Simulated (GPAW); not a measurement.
# Near-edge structure at the Sn K edge of SnSe (Fm-3m), part 2 of 3

What does one-electron theory with a core hole give for the Sn K edge of SnSe (Fm-3m)?

GPAW 26.7.0; X-ray absorption from dipole matrix elements to empty bands, plane-wave PAW LDA.

So far. Step 2 (Ground state of the crystal): The mesh shows a gap of 0.73 eV, so the hole is first treated in a charged cell, without the excited electron. Step 3 (Spectrum without a core hole, Sn atom 1): Main maxima below 28 eV (height): 3.4 eV (1.37) and 25.6 eV (0.96). A K edge sees empty p states on the absorber.

### 5. Spectrum with FCH, Sn atom 1

The holes are 7.4 Å apart. In GPAW the data set carries the hole's charge, so charge=0 means a charged cell and charge=-1 a neutral one. The excited electron is left out and a uniform background balances the charge. After the field has converged, empty bands are computed with the density fixed and the dipole matrix elements are summed.

xas.py reads:

```python
import numpy as np
from ase import Atoms
from ase.parallel import parprint, paropen
from gpaw import GPAW, PW, FermiDirac, Mixer, MixerDif, setup_paths
from gpaw.test import gen
setup_paths.insert(0, '.')
gen('Sn', name='fch1s', xcname='LDA', corehole=(1, 0, 1), write_xml=True)
from gpaw.mpi import world
world.barrier()

atoms = Atoms('Sn6Se6',
    cell=[[3.01, 6.02, 3.01],
     [6.02, -3.01, -3.01],
     [-3.01, 6.02, -3.01]],
    scaled_positions=[[0, 0, 0],
     [0.5, 0.33333333, 0.16666667],
     [0, 0.66666667, 0.33333333],
     [0, 0.33333333, 0.66666667],
     [0.5, 0.66666667, 0.83333333],
     [0.5, 0, 0.5],
     [0.75, 0, 0.75],
     [0.25, 0.33333333, 0.91666667],
     [0.75, 0.66666667, 0.08333333],
     [0.75, 0.33333333, 0.41666667],
     [0.25, 0.66666667, 0.58333333],
     [0.25, 0, 0.25]],
    pbc=True)
atoms.calc = calc = GPAW(legacy_gpaw=True, mode=PW(430), xc='LDA', setups={0: 'fch1s'},
    kpts={'size': (2, 2, 2), 'gamma': True}, occupations=FermiDirac(0.02),
    charge=0, mixer=Mixer(0.1, 5, 50), maxiter=150,
    convergence={'density': 0.0001}, txt='scf.txt')
energy = atoms.get_potential_energy() + calc.get_reference_energy()
ef = calc.get_fermi_level()
out = dict(energy=energy, fermi=ef, forces=atoms.get_forces().tolist())
parprint(f'all-electron energy {energy:.4f} eV, Fermi level {ef:.4f} eV')
ev = np.array([[calc.get_eigenvalues(k, s) for k in range(len(calc.get_ibz_k_points()))] for s in range(calc.get_number_of_spins())])
out['homo'], out['lumo'], out['counts'] = ev[ev < ef].max(), ev[ev > ef].min(), sorted(set((ev < ef).sum((0, 2)).tolist()))
out['filled'] = (ev[:, 0] < ef).sum(1).tolist()

from ase.units import Ha
from gpaw.xas import dipole_matrix_elements
nb = int(calc.get_number_of_electrons() / 2) + 197
top, nb = nb, nb + 8 + nb // 12
nscf = calc.fixed_density(kpts={'size': (2, 3, 3), 'gamma': True}, nbands=nb,
    convergence={'bands': top, 'eigenstates': 1e-5}, maxiter=60, txt='nscf.txt')
cell = atoms.cell.array
ops = [cell.T @ U.T @ np.linalg.inv(cell.T) for U in nscf.wfs.kd.symmetry.op_scc]
filled = [60]  # bands filled in the ground state, by spin
E = np.arange(-6, 34, 0.1)
fwhm = np.interp(E, [4, 25], [8.49, 8.49])
Y, X, zero, highest = 0, 0, 1e9, 1e9
for spin in range(nscf.get_number_of_spins()):
    wfs = nscf.wfs
    A = dipole_matrix_elements(wfs.setups[0])
    eps = np.zeros((wfs.kd.nibzkpts, nb))
    d = np.zeros((3, A.shape[1], wfs.kd.nibzkpts, nb), complex)
    for kpt in wfs.kpt_u:
        if kpt.s == spin and 0 in kpt.P_ani:
            eps[kpt.k] = kpt.eps_n * Ha
            d[:, :, kpt.k] = (kpt.weight * wfs.nspins / 2) ** 0.5 * np.inner(A, kpt.P_ani[0])
    world.sum(eps)
    world.sum(d)
    T = np.einsum('amkn,bmkn->abkn', d, d.conj()).real
    T = sum(np.einsum('ai,ijkn,bj->abkn', R, T, R) for R in ops) / len(ops)
    empty = np.ones_like(eps, bool) & (np.arange(nb) >= filled[spin])
    zero, highest = min(zero, eps[empty].min()), min(highest, eps[:, top - 1].min())
    lines = [(eps, T, empty)] if spin == 0 else lines + [(eps, T, empty)]
for eps, T, empty in lines:
    f = np.einsum('aakn->akn', T).reshape(3, -1)
    x = eps.ravel() - zero
    w = np.interp(x, E, fwhm) / 2.35482
    g = np.exp(-0.5 * ((E[:, None] - x) / w) ** 2) / (w * (2 * np.pi) ** 0.5)
    Y = Y + (f * empty.ravel()) @ g.T
    X = X + (f * ~empty.ravel()) @ g.T
out.update(E=E.round(2).tolist(), xas=Y.tolist(), xes=X.tolist(), zero=zero, valid=highest - zero, nk=len(eps), nb=nb)
for i in range(0, len(E), 10):
    parprint(f'{E[i]:7.2f}', *(f'{v:10.3e}' for v in Y[:, i]))
import json
with paropen('out.json', 'w') as f:
    json.dump(out, f)
```

Launch:

```bash
$ OMP_NUM_THREADS=1 mpirun -n 4 gpaw python xas.py
```

Numbers of over 12 decimals in the logs are rounded to 6 here.

What it wrote:

```text
Input parameters:
  convergence: {density: 0.0001}
  kpts: {gamma: True,
         size: (2, 2, 2)}
  maxiter: 150
  mixer: {backend: pulay,
          beta: 0.1,
          method: separate,
          nmaxold: 5,
          weight: 50}
  mode: {ecut: 430.0,
         name: pw}
  occupations: {fixmagmom: False,
                name: fermi-dirac,
                width: 0.02}
  setups: {0: fch1s}

Initialize ...

[... PAW data sets ...]

Reference energy: -1374032.044987  # eV

Spin-paired calculation

[... convergence settings ...]
Symmetries present (total): 4
  [... symmetry matrices ...]

8 k-points: 2 x 2 x 2 Monkhorst-Pack grid + [1/4,1/4,1/4]
6 k-points in the irreducible part of the Brillouin zone
       k-points in crystal coordinates                weights
   0:     0.00000000    0.00000000    0.00000000          1/8
   1:     0.00000000    0.50000000    0.00000000          1/8
   2:     0.00000000    0.50000000    0.50000000          2/8
   3:     0.50000000    0.00000000    0.00000000          1/8
   4:     0.50000000    0.50000000    0.00000000          1/8
   5:     0.50000000    0.50000000    0.50000000          2/8

Wave functions: Plane wave expansion
  Cutoff energy: 430.000 eV
  Number of coefficients (min, max): 6598, 6630
  Pulay-stress correction: 0.000000 eV/Ang^3 (de/decut=0.000000)
  Using FFTW library
  Wavefunction extrapolation:
    Improved wavefunction reuse through dual PAW basis

Occupation numbers: Fermi-Dirac:
  width: 0.0200  # eV

Eigensolver
   Davidson(niter=2)

Densities:
  Coarse grid: 36*36*36 grid
  Fine grid: 72*72*72 grid
  Total Charge: 1.000000

Density mixing:
  Method: separate
  Backend: pulay
  Linear mixing parameter: 0.1
  old densities: 5
  Width of damping distribution: 1.1
  Damping of long wavelength oscillations: 50

[... Hamiltonian set-up ...]
Number of atoms: 12
Number of atomic orbitals: 78
Number of bands in calculation: 76
Number of valence electrons: 120
Bands to converge: occupied

... initialized

Initializing position-dependent things.

Density initialized from atomic densities
Creating initial wave functions:
  76 bands from LCAO basis set

             Se

           Sn     Se
         Se      Sn     Se

       Sn
           Se     Sn
         Sn      Se

               Sn

Atomic positions and initial magnetic moments

Positions:
   0 Sn     0.000000    0.000000    0.000000    ( 0.0000,  0.0000,  0.0000)
   1 Sn     3.010000    3.010000    0.000000    ( 0.0000,  0.0000,  0.0000)
   2 Sn     3.010000   -0.000000   -3.010000    ( 0.0000,  0.0000,  0.0000)
   3 Sn    -0.000000    3.010000   -3.010000    ( 0.0000,  0.0000,  0.0000)
   4 Sn     3.010000    6.020000   -3.010000    ( 0.0000,  0.0000,  0.0000)
   5 Sn     0.000000    6.020000    0.000000    ( 0.0000,  0.0000,  0.0000)
   6 Se     0.000000    9.030000    0.000000    ( 0.0000,  0.0000,  0.0000)
   7 Se    -0.000000    6.020000   -3.010000    ( 0.0000,  0.0000,  0.0000)
   8 Se     6.020000    3.010000   -0.000000    ( 0.0000,  0.0000,  0.0000)
   9 Se     3.010000    6.020000   -0.000000    ( 0.0000,  0.0000,  0.0000)
  10 Se     3.010000    3.010000   -3.010000    ( 0.0000,  0.0000,  0.0000)
  11 Se     0.000000    3.010000    0.000000    ( 0.0000,  0.0000,  0.0000)

Unit cell:
           periodic     x           y           z      points  spacing
  1. axis:    yes    3.010000    6.020000    3.010000    36     0.1931
  2. axis:    yes    6.020000   -3.010000   -3.010000    36     0.1774
  3. axis:    yes   -3.010000    6.020000   -3.010000    36     0.1696

  Lengths:   7.372964   7.372964   7.372964
  Angles:  120.000000  70.528779  99.594068

Effective grid spacing dv^(1/3) = 0.1914

iter:   1   -75.158693
iter:   2   -73.127315   -1.49  -1.22
iter:   3   -71.906290   -1.82  -1.36
iter:   4   -71.752117   -2.61  -1.61
iter:   5   -71.730279   -3.17  -1.82
iter:   6   -71.708168c  -3.53  -1.99
iter:   7   -71.707309c  -4.22  -2.77
iter:   8   -71.706203c  -5.04  -2.96
iter:   9   -71.706065c  -5.65  -3.16
iter:  10   -71.705940c  -5.71  -3.24
iter:  11   -71.705933c  -6.02  -3.55
iter:  12   -71.705932c  -6.78  -3.69
iter:  13   -71.705929c  -6.79  -3.77
iter:  14   -71.705930c  -7.16  -4.14c
iter:  15   -71.705931c  -7.82c -4.29c

Converged after 15 iterations.

Dipole moment: (0.000000, -0.000000, -0.000000) |e|*Ang

Energy contributions relative to reference atoms: (reference = -1374032.044987)

Kinetic:        +10.679463
Potential:      -36.154017
External:        +0.000000
XC:             -46.349524
Entropy (-ST):   -0.000000
Local:           +0.118147
SIC:             +0.000000
--------------------------
Free energy:    -71.705931
Extrapolated:   -71.705931

Showing only first 2 kpts
 Kpt  Band  Eigenvalues  Occupancy
  0    58      4.92995    2.00000
  0    59      5.47198    2.00000
  0    60      6.12487    0.00000
  0    61      6.19412    0.00000

  1    58      5.23291    2.00000
  1    59      5.44709    2.00000
  1    60      6.13833    0.00000
[...]
Fermi level: 5.82528

Gap: 0.588 eV
Transition (v -> c):
  (s=0, k=5, n=59, [0.50, 0.50, 0.50]) -> (s=0, k=0, n=60, [0.00, 0.00, 0.00])
Direct/indirect transitions are different
Direct gap: 0.588 eV
Transition at: (s=0, k=5, n=59, [0.50, 0.50, 0.50])

Forces in eV/Ang:
  0 Sn   -0.00000    0.00000    0.00000
  1 Sn   -0.09942    0.00000    0.09942
  2 Sn    0.01799    0.00000   -0.01799
  3 Sn   -0.01799    0.00000    0.01799
  4 Sn    0.09942    0.00000   -0.09942
  5 Sn    0.00000    0.00000    0.00000
  6 Se   -0.03674    0.25712   -0.03674
  7 Se   -0.28422    0.01270    0.01253
  8 Se    0.28422   -0.01270   -0.01253
  9 Se   -0.01253   -0.01270    0.28422
 10 Se    0.01253    0.01270   -0.28422
 11 Se    0.03674   -0.25712    0.03674
Scalar-relativistic atomic LDA calculation for Sn (Tin, Z=50)
Core hole in 1s state (1s occupation: 1.0)
750 radial gridpoints.
|------------------------------------------------|
|------------------------------------------------|
[... the atom generator's iteration count ...]

Energy contributions:
-------------------------
Kinetic:    +5276.056261
XC:          -143.890541
Potential: -10225.661103
-------------------------
Total:      -5093.495383

state      eigenvalue         ekin         rmax
-----------------------------------------------
1s^1.0 : -1088.196241  1367.904766        0.019
2s^2.0 :  -167.334963   290.036643        0.105
2p^6.0 :  -152.111082   277.465433        0.083
3s^2.0 :   -33.069662    83.401320        0.303
3p^6.0 :   -27.833859    78.099019        0.294
3d^10.0:   -19.332510    71.560928        0.244
4s^2.0 :    -5.688765    22.953194        0.727
4p^6.0 :    -4.044466    19.741147        0.763
4d^10.0:    -1.556882    13.630167        0.846
5s^2.0 :    -0.761474     3.525616        1.879
5p^2.0 :    -0.450294     2.286700        2.241
-----------------------------------------------
(units: Bohr and Hartree)

Generating PAW setup
Kinetic energy of the core from tauc = 5260.686108729569
Cutoffs:
rc(s)=2.270
rc(p)=2.400
rc(d)=2.240
rc(vbar)=2.250
rc(comp)=2.260
rc(nct)=2.400

Kinetic energy of the core states: 5128.129960
Charge: 1.0
Core electrons: 35.0
Valence electrons: 14.0
Pseudo-core charge: 0.221958
Shape function alpha=1.958
Pseudo-electron charge 6.372038
state    eigenvalue         norm
--------------------------------
5s(2) :    -0.761474     1.228420
*s    :     0.238526
5p(2) :    -0.450294     1.048618
*p    :     0.549706
4d(10):    -1.556882     0.159600
*d    :    -0.556882
--------------------------------

Diagonalizing with gridspacing h=0.050

state   all-electron     PAW
-------------------------------
5s:      -0.761474    -0.762236
5p:      -0.450294    -0.451667
4d:      -1.556882    -1.557625
*f:                   -0.025424
-------------------------------
all-electron energy -1374103.7509 eV, Fermi level 5.8253 eV
[...]
31.00  1.419e-08  1.423e-08  1.419e-08
  32.00  1.369e-08  1.371e-08  1.369e-08
  33.00  1.317e-08  1.318e-08  1.317e-08
```

Run time: 2.9 min. Hardware: 4 MPI ranks of Intel Xeon Platinum 8488C (Sapphire Rapids), shared host; peak memory 0.46 GiB; 12 min of CPU time.

The Sn K spectrum, Sn atom 1, full core hole (charged cell) (energy from the lowest empty level; intensity scaled to a mean of 1 over the first 20 eV):

```tsv
E (eV)	intensity
-2.0	0.83
-1.4	0.96
-0.8	1.09
-0.2	1.21
0.4	1.31
1.0	1.39
1.6	1.44
2.2	1.46
2.8	1.45
3.4	1.42
4.0	1.37
4.6	1.30
5.2	1.22
5.8	1.14
6.4	1.06
7.0	0.99
7.6	0.93
8.2	0.88
8.8	0.84
9.4	0.81
10.0	0.79
10.6	0.79
11.2	0.78
11.8	0.79
12.4	0.79
13.0	0.80
13.6	0.81
14.2	0.82
14.8	0.83
15.4	0.83
16.0	0.84
16.6	0.84
17.2	0.84
17.8	0.85
18.4	0.85
19.0	0.86
19.6	0.86
20.2	0.87
20.8	0.89
21.4	0.90
22.0	0.92
22.6	0.94
23.2	0.95
23.8	0.97
24.4	0.97
25.0	0.98
25.6	0.98
26.2	0.97
26.8	0.96
27.4	0.94
28.0	0.93
28.6	0.91
29.2	0.89
29.8	0.87
30.4	0.85
31.0	0.83
31.6	0.81
```

Main maxima below 28 eV (height): 2.4 eV (1.46) and 25.2 eV (0.98). 

### 6. Spectrum with XCH, Sn atom 1

The holes are 7.4 Å apart. In GPAW the data set carries the hole's charge, so charge=0 means a charged cell and charge=-1 a neutral one. The excited electron is kept in the cell, where it fills the lowest empty states and screens the hole. After the field has converged, empty bands are computed with the density fixed and the dipole matrix elements are summed.

Changed against the first core-hole run: core hole to XCH, with the smearing that suits a partly filled band.

xas.py, as its differences from that of step 5:

```diff
@@ -28,4 +28,4 @@
 atoms.calc = calc = GPAW(legacy_gpaw=True, mode=PW(430), xc='LDA', setups={0: 'fch1s'},
-    kpts={'size': (2, 2, 2), 'gamma': True}, occupations=FermiDirac(0.02),
-    charge=0, mixer=Mixer(0.1, 5, 50), maxiter=150,
+    kpts={'size': (2, 2, 2), 'gamma': True}, occupations=FermiDirac(0.04),
+    charge=-1, mixer=Mixer(0.1, 5, 50), maxiter=150,
     convergence={'density': 0.0001}, txt='scf.txt')
```

What it wrote:

```text
Input parameters:
  charge: -1
  convergence: {density: 0.0001}
  kpts: {gamma: True,
         size: (2, 2, 2)}
  maxiter: 150
  mixer: {backend: pulay,
          beta: 0.1,
          method: separate,
          nmaxold: 5,
          weight: 50}
  mode: {ecut: 430.0,
         name: pw}
  occupations: {fixmagmom: False,
                name: fermi-dirac,
                width: 0.04}
  setups: {0: fch1s}

Initialize ...

[...]
*d    :    -0.556882
--------------------------------

Diagonalizing with gridspacing h=0.050

state   all-electron     PAW
-------------------------------
5s:      -0.761474    -0.762236
5p:      -0.450294    -0.451667
4d:      -1.556882    -1.557625
*f:                   -0.025424
-------------------------------
all-electron energy -1374097.6219 eV, Fermi level 6.1867 eV
[...]
32.00  1.376e-08  1.376e-08  1.376e-08
  33.00  1.329e-08  1.325e-08  1.329e-08
[key lines of the parts left out:]
Converged after 15 iterations.
Dipole moment: (0.000000, -0.000000, -0.000000) |e|*Ang
Free energy:    -65.596286
Fermi level: 6.18666
```

Run time: 2.9 min. Hardware: 4 MPI ranks; peak memory 0.46 GiB.

```tsv
E (eV)	first run	this run
-2.0	0.83	0.82
-1.0	1.05	1.04
0.0	1.25	1.23
1.0	1.39	1.38
2.0	1.46	1.45
3.0	1.45	1.44
4.0	1.37	1.37
5.0	1.25	1.25
6.0	1.12	1.12
7.0	0.99	1.00
8.0	0.89	0.90
9.0	0.83	0.84
10.0	0.79	0.80
11.0	0.78	0.79
12.0	0.79	0.79
13.0	0.80	0.80
14.0	0.82	0.82
15.0	0.83	0.83
16.0	0.84	0.84
17.0	0.84	0.84
18.0	0.85	0.85
19.0	0.86	0.85
20.0	0.87	0.87
21.0	0.89	0.89
22.0	0.92	0.92
23.0	0.95	0.95
24.0	0.97	0.97
25.0	0.98	0.98
26.0	0.97	0.97
27.0	0.95	0.95
28.0	0.93	0.93
29.0	0.89	0.89
30.0	0.86	0.86
31.0	0.83	0.83
32.0	0.80	0.80
```

The scaled spectrum changes by 0 % r.m.s. The highest intensity below 24 eV stays at 2.4 eV.

The photon energy of the zero moves by +0.29 eV.

### 7. Reference energy of the supercell

The cell and mesh change for the next run, so it gets a reference energy of its own.

scf.py reads:

```python
import numpy as np
from ase import Atoms
from ase.parallel import parprint, paropen
from gpaw import GPAW, PW, FermiDirac, Mixer, MixerDif, setup_paths
from gpaw.test import gen
setup_paths.insert(0, '.')
gen('Sn', name='nch1s', xcname='LDA', corehole=(1, 0, 0), write_xml=True)
from gpaw.mpi import world
world.barrier()

atoms = Atoms('Sn3Se3',
    cell=[[0, -3.01, -3.01],
     [0, -3.01, 3.01],
     [-9.03, 0, 3.01]],
    scaled_positions=[[0, 0, 0],
     [0.66666667, 0.33333333, 0.33333333],
     [0.33333333, 0.66666667, 0.66666667],
     [0.83333333, 0.16666667, 0.66666667],
     [0.5, 0.5, 0],
     [0.16666667, 0.83333333, 0.33333333]],
    pbc=True)
atoms.calc = calc = GPAW(legacy_gpaw=True, mode=PW(430), xc='LDA', setups={0: 'nch1s'},
    kpts={'size': (3, 3, 3), 'gamma': True}, occupations=FermiDirac(0.02),
    charge=0, mixer=Mixer(0.1, 5, 50), maxiter=150,
    convergence={'density': 0.0001}, txt='scf.txt')
energy = atoms.get_potential_energy() + calc.get_reference_energy()
ef = calc.get_fermi_level()
out = dict(energy=energy, fermi=ef, forces=atoms.get_forces().tolist())
parprint(f'all-electron energy {energy:.4f} eV, Fermi level {ef:.4f} eV')
ev = np.array([[calc.get_eigenvalues(k, s) for k in range(len(calc.get_ibz_k_points()))] for s in range(calc.get_number_of_spins())])
out['homo'], out['lumo'], out['counts'] = ev[ev < ef].max(), ev[ev > ef].min(), sorted(set((ev < ef).sum((0, 2)).tolist()))
out['filled'] = (ev[:, 0] < ef).sum(1).tolist()
import json
with paropen('out.json', 'w') as f:
    json.dump(out, f)
```

Launch:

```bash
$ OMP_NUM_THREADS=1 mpirun -n 4 gpaw python scf.py
```

What it wrote:

```text
Input parameters:
  convergence: {density: 0.0001}
  kpts: {gamma: True,
         size: (3, 3, 3)}
  maxiter: 150
  mixer: {backend: pulay,
          beta: 0.1,
          method: separate,
          nmaxold: 5,
          weight: 50}
  mode: {ecut: 430.0,
         name: pw}
  occupations: {fixmagmom: False,
                name: fermi-dirac,
                width: 0.02}
  setups: {0: nch1s}

Initialize ...

[...]
warnings.warn('Using symmetrized grid: ({},{},{}).\n'.format(*N_c))
<dir> UserWarning: Using symmetrized grid: (48,48,48).

  warnings.warn('Using symmetrized grid: ({},{},{}).\n'.format(*N_c))
<dir> UserWarning: Using symmetrized grid: (48,48,48).

  warnings.warn('Using symmetrized grid: ({},{},{}).\n'.format(*N_c))
<dir> UserWarning: Using symmetrized grid: (48,48,48).

  warnings.warn('Using symmetrized grid: ({},{},{}).\n'.format(*N_c))
all-electron energy -701677.5038 eV, Fermi level 5.7894 eV
[key lines of the parts left out:]
Converged after 12 iterations.
Dipole moment: (0.000000, 0.000000, 0.000000) |e|*Ang
Free energy:    -29.222434
Fermi level: 5.78943
```

The job ended after 25 s (4 MPI ranks; peak memory 0.26 GiB).

(Continued in part 3 of 3.)

[Banner, clock and machine lines of the logs are left out without a mark of their own.]

[Logs are printed without paths, hosts, clocks, repeated set-up lines and the standing remarks that a program may print on its own settings, such as how far it seeks lower states.]

[Hosts, paths, dates, database ids (printed as entryN), source tags and the programs' standing remarks are cut or masked in the printed files.]

[Lists of maxima count a maximum above −3 eV only where it reaches 4 % of the highest in the window and stands out from its surroundings by 2 % of it (1.5 % where it reaches 55 %); shoulders and weaker maxima are passed over, and of the rest the first, up to two pre-edge ones and the few strongest are named.]
